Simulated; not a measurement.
**Collinear magnetic orders of CrSe2**

Wanted: the moments of CrSe2 and the energy of each order that was tried.

Method: PBEsol with U = 3.5 eV on Cr d; plane-wave spin-polarised DFT, collinear, default PAW files, self-consistent single point.

## Step 1: Starting point

Symmetry: P-3m1, No. 164, trigonal system. Conventional cell: a = 3.528 Å, b = 3.528 Å, c = 5.773 Å, α = 90.00°, β = 90.00°, γ = 120.00°. Nearest to Cr lie 6 Se at 2.49 Å. Nearest to Se lie 3 Cr at 2.49 Å. Farther neighbours and most contacts between anions are not listed.

## Step 2: Order 1, typed as ferro +

The first start has every moment pointing the same way.

File input.yaml:

```yaml
crystal:
  lattice:
    - [3.5280658036, 0.0, 0.0]
    - [-1.7640329018, 3.0553946121, 0.0]
    - [0.0, 0.0, 5.7730268628]
  atoms:
    - { symbol: Cr, position: [0.0, 0.0, 0.0], spin: 3.0 }
    - { symbol: Se, position: [0.66666667, 0.33333333, 0.75285101] }
    - { symbol: Se, position: [0.33333333, 0.66666667, 0.24714899] }
magnetization:
  spin_polarized: true
kpoints:
  mp_grid: { grid: [8, 8, 4] }
hamiltonian:
  xc: pbesol
  hubbard: { sites: [{ species: Cr, l: d, u_eff: 3.5 }] }
scf:
  occupations: { method: fermi_dirac, width: 0.02 }
checkpoint:
  write: ground.run
  compress: false
  write_wavefunctions: false
  write_every: 100000
```

Launch:

```bash
dft run input.yaml --threads 4 --pin off --max-ram 8192MiB --backend cpu --events-out ev --progress --plain --runs-dir out
```

Numbers of over 12 decimals in the logs are rounded to 6 here.

Output:

```text
Cr: projections on atomic orbitals take those of the free atom [Ne] 3s2 3p6 3d5 4s1, of charge +0.00 (hamiltonian.pseudopotentials.projection_atoms); the dataset's partial waves leave at most 7.0e-7 of an orbital's norm unspanned inside its sphere
Se: projections on atomic orbitals take those of the free atom [Ar] 3d10 4s2 4p4, of charge +0.00 (hamiltonian.pseudopotentials.projection_atoms); the dataset's partial waves leave at most 2.3e-6 of an orbital's norm unspanned inside its sphere
Engine: dft, aarch64-unknown-linux-gnu
Pseudopotentials: kind: paw
Pseudopotential: Cr, paw, valence charge 14, recommended cutoff 420 eV (normal), Cr.paw
Pseudopotential: Se, paw, valence charge 16, recommended cutoff 420 eV (normal), Se.paw
Functional definition: PBEsol
  exchange = pbesol_x
  correlation = pbesol_c
Crystal: 3 atoms, lattice volume = 62.231 Å³
Basis set: ecut = 420 eV, 1213 PW (Γ)
Bands: 30, of which v1, the nominal top of the filled ones, is band 23 counted from 1 (22 counted from 0)
Symmetry: 12 space group operations
Space group: P-3m1 (ITA 164), of the structure as read, at distance tolerance 4.0e-5 Å
Magnetic group: BNS 164.85 (UNI 1315), of the structure as read, at distance tolerance 4.0e-5 Å
k-points: 35 of 256
Non-local potential: Cr, projectors of the file, l = 0: 3, l = 1: 2, l = 2: 3, l = 3: 1
Non-local potential: Se, projectors of the file, l = 0: 2, l = 1: 2, l = 2: 3, l = 3: 1
PAW form: soft (Blöchl's): semilocal exchange-correlation on the pseudo side does not see the compensation charge
PAW frozen core: Cr, regenerated for the run's functional, and the local potential with it (the file was generated under x = pbe(κ = 0.804, μ = 0.219515), c = pbe(β = 0.066725))
PAW frozen core: Se, regenerated for the run's functional, and the local potential with it (the file was generated under x = pbe(κ = 0.804, μ = 0.219515), c = pbe(β = 0.066725))
PAW one-centre angular grid: Cr, 590 points (default); XC on 64 Gauss nodes
PAW one-centre angular grid: Se, 590 points (default); XC on 64 Gauss nodes
Initial density: superposition of atomic densities (chi_scale 0.1, normalization cell, long waves kept (reshape's long-wave potential 0.06 eV rms))
Starting moments: Σ|m| = 3 μB on 1 of 3 sites
Initial wavefunctions: pseudopotential atomic-orbital guess
Functional: x = pbesol(κ = 0.804, μ = 0.123457), c = pbesol(β = 0.046)
SCF iter   1: F=—  HF=-14196.312272 eV  |F-HF|=—  |Δ(HF+E_count)|=         —  Δρ=3.00e-2 (↑3.00e-2 ↓2.49e-2)  dr2=2.12e0  dr2_m=2.09e-1  M=2.634 μB ∫|m|=3.826 μB  β_m=1.00  ethr=3.10e-3  ⟨swp⟩=5.5  Hψ=7807  notcnv=0
preconditioner: auto → Resta (q_TF=auto, 2.594 Å⁻¹)  ε∞=5.3  [insulator: Δε(μ)=0.106 eV  Ē_g=9.605 eV  σ=0.020 eV  W_gap=0.77  n_scr=22 (ndim 8)  ℏωp=20.0 eV  f_vac=0.020  D(μ)=0.46/eV (n_scr^D=2)  ε∞_Penn≈5.3]
spin=Collinear: Resta preconditioning applied to the charge; magnetization (m = ρ↑ − ρ↓) channel mixes plain (no charge-response kernel on spin).
SCF iter   2: F=—  HF=-14196.492226 eV  |F-HF|=—  |Δ(HF+E_count)|=   1.80e-1  Δρ=1.57e-2 (↑1.57e-2 ↓1.54e-2)  dr2=9.42e-1  dr2_m=9.29e-3  M=2.565 μB ∫|m|=4.097 μB  β_m=1.00  ethr=3.10e-3  ⟨swp⟩=2.0  Hψ=3026  notcnv=0  defer=131
preconditioner: auto → Kerker (q_TF=auto, 2.594 Å⁻¹)  [metal: Δε(μ)=0.019 eV  Ē_g=9.747 eV  σ=0.020 eV  W_gap=0.23  n_scr=22 (ndim 8)  ℏωp=20.0 eV  f_vac=0.020  D(μ)=1.80/eV (n_scr^D=10)]
spin=Collinear: Kerker preconditioning applied to the charge; magnetization (m = ρ↑ − ρ↓) channel mixes plain (no charge-response kernel on spin).
SCF iter   3: F=—  HF=-14196.325978 eV  |F-HF|=—  |Δ(HF+E_count)|=   1.66e-1  Δρ=5.59e-3 (↑4.55e-3 ↓5.59e-3)  dr2=3.78e-2  dr2_m=2.67e-3  M=2.532 μB ∫|m|=4.199 μB  β_m=1.00  ethr=2.05e-3  ⟨swp⟩=2.1  Hψ=2862  notcnv=0  defer=132
SCF iter   4: F=—  HF=-14196.372917 eV  |F-HF|=—  |Δ(HF+E_count)|=   4.69e-2  Δρ=2.68e-3 (↑2.65e-3 ↓2.68e-3)  dr2=1.23e-2  dr2_m=2.53e-4  M=2.537 μB ∫|m|=4.221 μB  β_m=1.00  ethr=8.22e-5  ⟨swp⟩=2.3  Hψ=3162  notcnv=0  defer=134
SCF iter   5: F=—  HF=-14196.408320 eV  |F-HF|=—  |Δ(HF+E_count)|=   3.54e-2  Δρ=8.58e-4 (↑8.58e-4 ↓8.35e-4)  dr2=1.65e-3  dr2_m=7.75e-5  M=2.549 μB ∫|m|=4.217 μB  β_m=0.30  ethr=2.68e-5  ⟨swp⟩=2.8  Hψ=4004  notcnv=0  defer=134
Mixer restart at iter 5: flushing history
spin-set hold released at iteration 5 (site moments contracting): the magnetisation degrees of freedom join the quasi-Newton model from the next iteration; the mixer history was flushed
SCF iter   6: F=—  HF=-14196.430794 eV  |F-HF|=—  |Δ(HF+E_count)|=   2.25e-2  Δρ=8.03e-4 (↑8.03e-4 ↓7.12e-4)  dr2=4.81e-4  dr2_m=2.07e-4  M=2.553 μB ∫|m|=4.198 μB  β_m=0.65  ethr=3.58e-6  ⟨swp⟩=2.0  Hψ=3780  notcnv=0  defer=134
SCF iter   7: F=—  HF=-14196.462050 eV  |F-HF|=—  |Δ(HF+E_count)|=   3.13e-2  Δρ=1.13e-3 (↑9.48e-4 ↓1.13e-3)  dr2=1.06e-3  dr2_m=3.36e-4  M=2.579 μB ∫|m|=4.131 μB  β_m=0.68  ethr=1.05e-6  ⟨swp⟩=2.2  Hψ=3968  notcnv=0  defer=133
SCF iter   8: F=—  HF=-14196.463295 eV  |F-HF|=—  |Δ(HF+E_count)|=   1.25e-3  Δρ=1.82e-3 (↑1.82e-3 ↓3.52e-4)  dr2=1.66e-3  dr2_m=6.55e-4  M=2.577 μB ∫|m|=4.098 μB  β_m=0.84  ethr=1.05e-6  ⟨swp⟩=2.0  Hψ=4181  notcnv=0  defer=134
SCF iter   9: F=—  HF=-14196.463876 eV  |F-HF|=—  |Δ(HF+E_count)|=   5.80e-4  Δρ=4.69e-4 (↑4.69e-4 ↓3.01e-4)  dr2=7.42e-5  dr2_m=7.62e-5  M=2.584 μB ∫|m|=4.078 μB  β_m=0.76  ethr=1.05e-6  ⟨swp⟩=2.0  Hψ=3868  notcnv=0  defer=134
SCF iter  10: F=—  HF=-14196.463838 eV  |F-HF|=—  |Δ(HF+E_count)|=   3.77e-5  Δρ=1.64e-4 (↑2.93e-5 ↓1.64e-4)  dr2=2.95e-5  dr2_m=4.54e-6  M=2.587 μB ∫|m|=4.063 μB  β_m=0.88  ethr=1.61e-7  ⟨swp⟩=2.0  Hψ=3590  notcnv=0  defer=134
SCF iter  11: F=—  HF=-14196.463848 eV  |F-HF|=—  |Δ(HF+E_count)|=   9.52e-6  Δρ=4.09e-5 (↑2.86e-5 ↓4.09e-5)  dr2=6.53e-6  dr2_m=5.65e-8  M=2.587 μB ∫|m|=4.058 μB  β_m=0.88  ethr=6.41e-8  ⟨swp⟩=2.3  Hψ=2877  notcnv=0  defer=134
SCF iter  12: F=—  HF=-14196.463847 eV  |F-HF|=—  |Δ(HF+E_count)|=   2.48e-7  Δρ=1.23e-5 (↑1.23e-5 ↓8.93e-6)  dr2=4.76e-7  dr2_m=4.46e-9  M=2.587 μB ∫|m|=4.056 μB  β_m=0.94  ethr=1.42e-8  ⟨swp⟩=1.5  Hψ=2147  notcnv=0  defer=134
SCF iter  13: F=—  HF=-14196.463847 eV  |F-HF|=—  |Δ(HF+E_count)|=   1.79e-8  Δρ=1.35e-5 (↑1.35e-5 ↓5.25e-6)  dr2=3.97e-7  dr2_m=1.18e-8  M=2.587 μB ∫|m|=4.056 μB  β_m=0.97  ethr=1.03e-9  ⟨swp⟩=2.0  Hψ=2482  notcnv=0  defer=134
SCF iter  14: F=-14196.463847 eV  HF=-14196.463847 eV  |F-HF|=1.75e-8  |Δ(HF+E_count)|=   3.42e-8  Δρ=3.22e-6 (↑3.22e-6 ↓1.17e-6)  dr2=2.54e-8  dr2_m=1.11e-9  M=2.587 μB ∫|m|=4.056 μB  ethr=2.17e-10  ⟨swp⟩=1.0  Hψ=4387  notcnv=0
SCF 1 converged in 14 iterations: F = -14196.463847 eV  dr2 = 2.54e-8
  greatest PAW one-centre occupation: 1.000 electrons in one spin orbital (limit 2), on the Cr atom at site 0 (counted from 0), in its partial waves of l = 0
SCF converged after 14 iterations
Magnetization: 2.5868 μB (24.2934 up, 21.7066 down)
Absolute magnetization: 4.0219 μB (∫|ρ↑−ρ↓|, with the PAW one-centre terms)
Spin contamination: 0.4639 ħ² per cell (⟨S²⟩ above its minimum at these occupations)
Per-site moments (μB) at R_I (Å): [(2.964437, 1.025860), (-0.254026, 1.025860), (-0.254026, 1.025860)]
Free energy (F): -14196.463847 eV
Harris-Foulkes:  -14196.463847 eV  (|F-HF|=1.75e-8)
Internal energy: -14196.462562 eV  (E = F + TS)
E sigma→0 (E₀):  -14196.463205 eV
Entropy (-TS):   -0.001285 eV (-0.428 meV/atom)
Fermi energy:    9.226473 eV
--- Per-component energies (eV) ---
  E_band       = -989.474833
  E_kinetic    = 578.966614
  E_local      = -6650.983777  (includes V_loc(G=0)·N_el)
  E_nonlocal   = -1100.404008
  E_hartree    = 3183.573319
  E_xc         = -344.097949
  E_vxc        = -372.156359  (∫ρ·V_xc dr)
  E_hubbard    = 2.062541  (on-site DFT+U / exact-exchange correction)
  E_vhub       = -4.385256  (the Hubbard potential's part of the band-sum identity)
  E_paw        = -4906.137761  (= ΣΔE_a)
  E_vpaw       = 192.350974  (= ΣTr[D̂ρ^β])
  E_aug_tail   = -0.000850  (compensation charges beyond the density's cutoff)
  E_ewald      = -4961.617592
  E_core_change = 2.176900  (= ΣΔE_core)
  E_smearing   = -0.001285  (= −TS)
  E_closure    = 0.000000  (closes the sum)
  Σ components = -14196.463847   (vs F -14196.463847, Δ=0.00e0)
Occupation matrices written to <dir>
```

Wall time 3.1 s (4 threads of Arm Neoverse V2, shared host); peak memory 0.44 GiB.

Reading the cycles: dr2 is the Hartree energy of the density residual (eV), the measure of convergence; HF is the Harris–Foulkes estimate of the energy, which meets the free energy F at convergence.

Site moment by atom:

```csv
atom,site moment (μB)
Cr1,2.96
Se2,-0.25
Se3,-0.25
```

The run ends ferromagnetic, with moments up to 2.96 μB.

## Step 3: Order 2, typed as antiferro q=(0,1/2,1/2) +−

Wavevectors q are in fractions of the reciprocal vectors of the first cell as typed.

Now an order with opposed moments, at the same cutoff and smearing.

The shells start from the occupation matrices of the lowest run so far, in the hope that the orders share one orbital state.

The cell is doubled to 6 atoms to hold this order.

File input.yaml:

```yaml
crystal:
  lattice:
    - [3.5280658036, 0.0, 0.0]
    - [-3.5280658036, 6.1107892242, 0.0]
    - [-1.7640329018, 3.0553946121, 5.7730268628]
  atoms:
    - { symbol: Cr, position: [0.0, 0.0, 0.0], spin: 3.0 }
    - { symbol: Cr, position: [0.0, 0.5, 0.0], spin: -3.0 }
    - { symbol: Se, position: [0.66666667, 0.79024116, 0.75285101] }
    - { symbol: Se, position: [0.66666667, 0.29024116, 0.75285101] }
    - { symbol: Se, position: [0.33333333, 0.20975884, 0.24714899] }
    - { symbol: Se, position: [0.33333333, 0.70975884, 0.24714899] }
magnetization:
  spin_polarized: true
kpoints:
  mp_grid: { grid: [8, 4, 8] }
hamiltonian:
  xc: pbesol
  hubbard:
    occupation_matrices:
      a0_more:
        matrix:
          - [0.9652, 0.0, 0.0, 0.0, 0.0]
          - [0.0, 0.7134, 0.0, 0.0, -0.1677]
          - [0.0, 0.0, 0.7134, -0.1677, 0.0]
          - [0.0, 0.0, -0.1677, 0.852, 0.0]
          - [0.0, -0.1677, 0.0, 0.0, 0.852]
      a0_less:
        matrix:
          - [0.0671, 0.0, 0.0, 0.0, 0.0]
          - [0.0, 0.2101, 0.0, 0.0, 0.0985]
          - [0.0, 0.0, 0.2101, 0.0985, 0.0]
          - [0.0, 0.0, 0.0985, 0.1399, 0.0]
          - [0.0, 0.0985, 0.0, 0.0, 0.1399]
    sites:
      - { site: 0, l: d, u_eff: 3.5, starting_ns: [{ spin: up, occupation_matrix: a0_more }, { spin: down, occupation_matrix: a0_less }] }
      - { site: 1, l: d, u_eff: 3.5, starting_ns: [{ spin: up, occupation_matrix: a0_less }, { spin: down, occupation_matrix: a0_more }] }
scf:
  occupations: { method: fermi_dirac, width: 0.02 }
  lower_state_search: "off"
checkpoint:
  write: ground.run
  compress: false
  write_wavefunctions: false
  write_every: 100000
output:
  write_density: true
  write_potential: true
  elf: true
  volumetric_format: npy
```

Output:

```text
[...]
Crystal: 6 atoms, lattice volume = 124.462 Å³
Basis set: ecut = 420 eV, 2429 PW (Γ)
Bands: 59, of which v1, the nominal top of the filled ones, is band 46 counted from 1 (45 counted from 0)
Symmetry: 4 space group operations
[...]
k-points: 78 of 256
[...]
Starting moments: Σ|m| = 6 μB on 2 of 6 sites
Starting magnetic order: antiferromagnet; a translation exchanges its spin sublattices: spin-degenerate at every k-point
[...]
SCF iter   1: F=—  HF=-28393.018483 eV  |F-HF|=—  |Δ(HF+E_count)|=         —  Δρ=2.85e-2 (↑2.85e-2 ↓2.85e-2)  dr2=3.73e0  dr2_m=4.24e-1  M=0.000 μB ∫|m|=6.834 μB  β_m=1.00  ethr=3.10e-3  ⟨swp⟩=5.8  Hψ=15156  notcnv=0  defer=48
[...]
SCF iter  14: F=-28392.735761 eV  HF=-28392.735761 eV  |F-HF|=1.59e-9  |Δ(HF+E_count)|=   9.04e-8  Δρ=1.26e-6 (↑1.26e-6 ↓1.26e-6)  dr2=6.77e-9  dr2_m=7.28e-10  M=0.000 μB ∫|m|=7.111 μB  ethr=1.09e-10  ⟨swp⟩=7.8  Hψ=14872  notcnv=0
SCF 1 converged in 14 iterations: F = -28392.735761 eV  dr2 = 6.77e-9
[...]
SCF converged after 14 iterations
Magnetization: 0.0000 μB (46.0000 up, 46.0000 down)
Absolute magnetization: 7.1101 μB (∫|ρ↑−ρ↓|, with the PAW one-centre terms)
[...]
Per-site moments (μB) at R_I (Å): [(2.895807, 1.025860), (-2.895807, 1.025860), (0.043286, 1.025860), (-0.043286, 1.025860), (0.043286, 1.025860), (-0.043286, 1.025860)]
Free energy (F): -28392.735761 eV
[...]
Internal energy: -28392.731531 eV  (E = F + TS)
E sigma→0 (E₀):  -28392.733646 eV
Entropy (-TS):   -0.004230 eV (-0.705 meV/atom)
Fermi energy:    9.240247 eV
[...]
--- Specified on-site occupations, and those of the state reported ---
  electrons in the specified blocks: 9.7262 specified, 9.7171 found
  site 0 (l=d) ↑: largest change of an orbital's occupation 0.0416; electrons 4.0960 specified, 4.0551 found; spectral distance 0.0419
  site 1 (l=d) ↓: largest change of an orbital's occupation 0.0416; electrons 4.0960 specified, 4.0551 found; spectral distance 0.0419
[...]
--- Band table (eV; the first three rows and the last of 156) ---
  k-point 0 ↑: bands = [... 42 lower, 8.4479, 8.6011, 10.1902, 10.1971, 10.3056, 11.5364, 11.8453, 12.3604, ... 9 higher]
  k-point 1 ↑: bands = [... 42 lower, 8.4620, 8.5330, 9.9822, 10.1551, 10.1619, 11.5900, 11.8734, 12.3566, ... 9 higher]
  k-point 2 ↑: bands = [... 42 lower, 8.3359, 8.4803, 9.2698, 10.0743, 10.0811, 11.7126, 11.8760, 12.3384, ... 9 higher]
  k-point 77 ↓: bands = [... 42 lower, 7.6252, 7.6556, 8.1463, 8.2358, 9.0424, 10.9758, 11.7370, 12.9418, ... 9 higher]
Occupation matrices written to <dir>
```

Elapsed: 13 s, on 4 threads; peak memory 1.1 GiB.

Site moment by atom:

```csv
atom,site moment (μB)
Cr1,2.90
Cr2,-2.90
Se3,0.04
Se4,-0.04
Se5,0.04
Se6,-0.04
```

The run ends antiferromagnetic, with moments up to 2.90 μB, 32.0 meV an atom above the first run in free energy.

## Step 4: Run 3 (antiferro q=(0,1/2,0) +−)

A self-consistent run from these starting moments shows which magnetic state they lead to.

To compare like with like, the orbital state of the lowest run so far is carried over.

This order needs a doubled cell of 6 atoms.

This run holds the same structure in another cell (c 6.766 → 5.773 Å, α 58.6 → 90.0°, β 105.1 → 90.0°).

input.yaml, the sections that differ from step 3:

```yaml
crystal:
  lattice:
    - [3.5280658036, 0.0, 0.0]
    - [-3.5280658036, 6.1107892242, 0.0]
    - [0.0, 0.0, 5.7730268628]
  atoms:
    - { symbol: Cr, position: [0.0, 0.0, 0.0], spin: 3.0 }
    - { symbol: Cr, position: [0.0, 0.5, 0.0], spin: -3.0 }
    - { symbol: Se, position: [0.66666667, 0.166666665, 0.75285101] }
    - { symbol: Se, position: [0.66666667, 0.666666665, 0.75285101] }
    - { symbol: Se, position: [0.33333333, 0.333333335, 0.24714899] }
    - { symbol: Se, position: [0.33333333, 0.833333335, 0.24714899] }
kpoints:
  mp_grid: { grid: [8, 4, 4] }
# magnetization, hamiltonian, scf, checkpoint: as in step 3
# output: removed
```

Output:

```text
[...]
Crystal: 6 atoms, lattice volume = 124.462 Å³
Basis set: ecut = 420 eV, 2457 PW (Γ)
Bands: 59, of which v1, the nominal top of the filled ones, is band 46 counted from 1 (45 counted from 0)
Symmetry: 4 space group operations
[...]
k-points: 46 of 128
[...]
Starting moments: Σ|m| = 6 μB on 2 of 6 sites
[...]
Free energy (F): -28392.741731 eV
[...]
Internal energy: -28392.735521 eV  (E = F + TS)
E sigma→0 (E₀):  -28392.738626 eV
Entropy (-TS):   -0.006210 eV (-1.035 meV/atom)
Fermi energy:    9.317299 eV
[...]
--- Specified on-site occupations, and those of the state reported ---
  electrons in the specified blocks: 9.7262 specified, 9.7153 found
[...]
Occupation matrices written to <dir>
[key lines of the parts left out:]
SCF converged after 14 iterations
Magnetization: 0.0000 μB (46.0000 up, 46.0000 down)
```

The job ended after 7.2 s (4 threads; peak memory 0.85 GiB; 28 s of CPU time).

Site moment by atom:

```csv
atom,site moment (μB)
Cr1,2.90
Cr2,-2.90
Se3,-0.06
Se4,0.06
Se5,0.06
Se6,-0.06
```

The run ends antiferromagnetic, with moments up to 2.90 μB, 31.0 meV an atom above the first run in free energy.

## Step 5: Order 4, typed as antiferro q=(0,0,1/2) +−

A self-consistent run from these starting moments shows which magnetic state they lead to.

To compare like with like, the orbital state of the lowest run so far is carried over.

This order needs a doubled cell of 6 atoms.

This run holds the same structure in another cell (b 7.056 → 3.528 Å, c 5.773 → 11.546 Å).

input.yaml, the sections that differ from step 4:

```yaml
crystal:
  lattice:
    - [3.5280658036, 0.0, 0.0]
    - [-1.7640329018, 3.0553946121, 0.0]
    - [0.0, 0.0, 11.5460537256]
  atoms:
    - { symbol: Cr, position: [0.0, 0.0, 0.0], spin: 3.0 }
    - { symbol: Cr, position: [0.0, 0.0, 0.5], spin: -3.0 }
    - { symbol: Se, position: [0.66666667, 0.33333333, 0.376425505] }
    - { symbol: Se, position: [0.66666667, 0.33333333, 0.876425505] }
    - { symbol: Se, position: [0.33333333, 0.66666667, 0.123574495] }
    - { symbol: Se, position: [0.33333333, 0.66666667, 0.623574495] }
kpoints:
  mp_grid: { grid: [8, 8, 2] }
# magnetization, hamiltonian, scf, checkpoint: as in step 4
```

Output:

```text
[...]
Crystal: 6 atoms, lattice volume = 124.462 Å³
Basis set: ecut = 420 eV, 2409 PW (Γ)
Bands: 59, of which v1, the nominal top of the filled ones, is band 46 counted from 1 (45 counted from 0)
Symmetry: 12 space group operations
[...]
k-points: 20 of 128
[...]
Starting moments: Σ|m| = 6 μB on 2 of 6 sites
[...]
Free energy (F): -28392.927802 eV
[...]
Internal energy: -28392.924740 eV  (E = F + TS)
E sigma→0 (E₀):  -28392.926271 eV
Entropy (-TS):   -0.003062 eV (-0.510 meV/atom)
Fermi energy:    9.324233 eV
[...]
--- Specified on-site occupations, and those of the state reported ---
  electrons in the specified blocks: 9.7262 specified, 9.7189 found
[...]
Occupation matrices written to <dir>
[key lines of the parts left out:]
SCF converged after 12 iterations
Magnetization: 0.0000 μB (46.0000 up, 46.0000 down)
```

Wall time 3.5 s (4 threads); peak memory 0.65 GiB; 13 s of CPU time.

The run ends antiferromagnetic, with moments up to 3.00 μB.

(Part 1 of 2 ends here.)

[Logs and program files are shortened in this print: banners, set-up blocks, solver, clock and traceback lines can be left out without a mark of their own.]

[Logs are printed without paths, hosts, clocks, repeated set-up lines and the standing remarks that a program may print on its own settings, such as how far it seeks lower states.]

[Hosts, paths, dates, database ids (printed as entryN), source tags and the programs' standing remarks are cut or masked in the printed files.]

[Where a cell is said to come from a database of computed structures, the database is the Materials Project.]
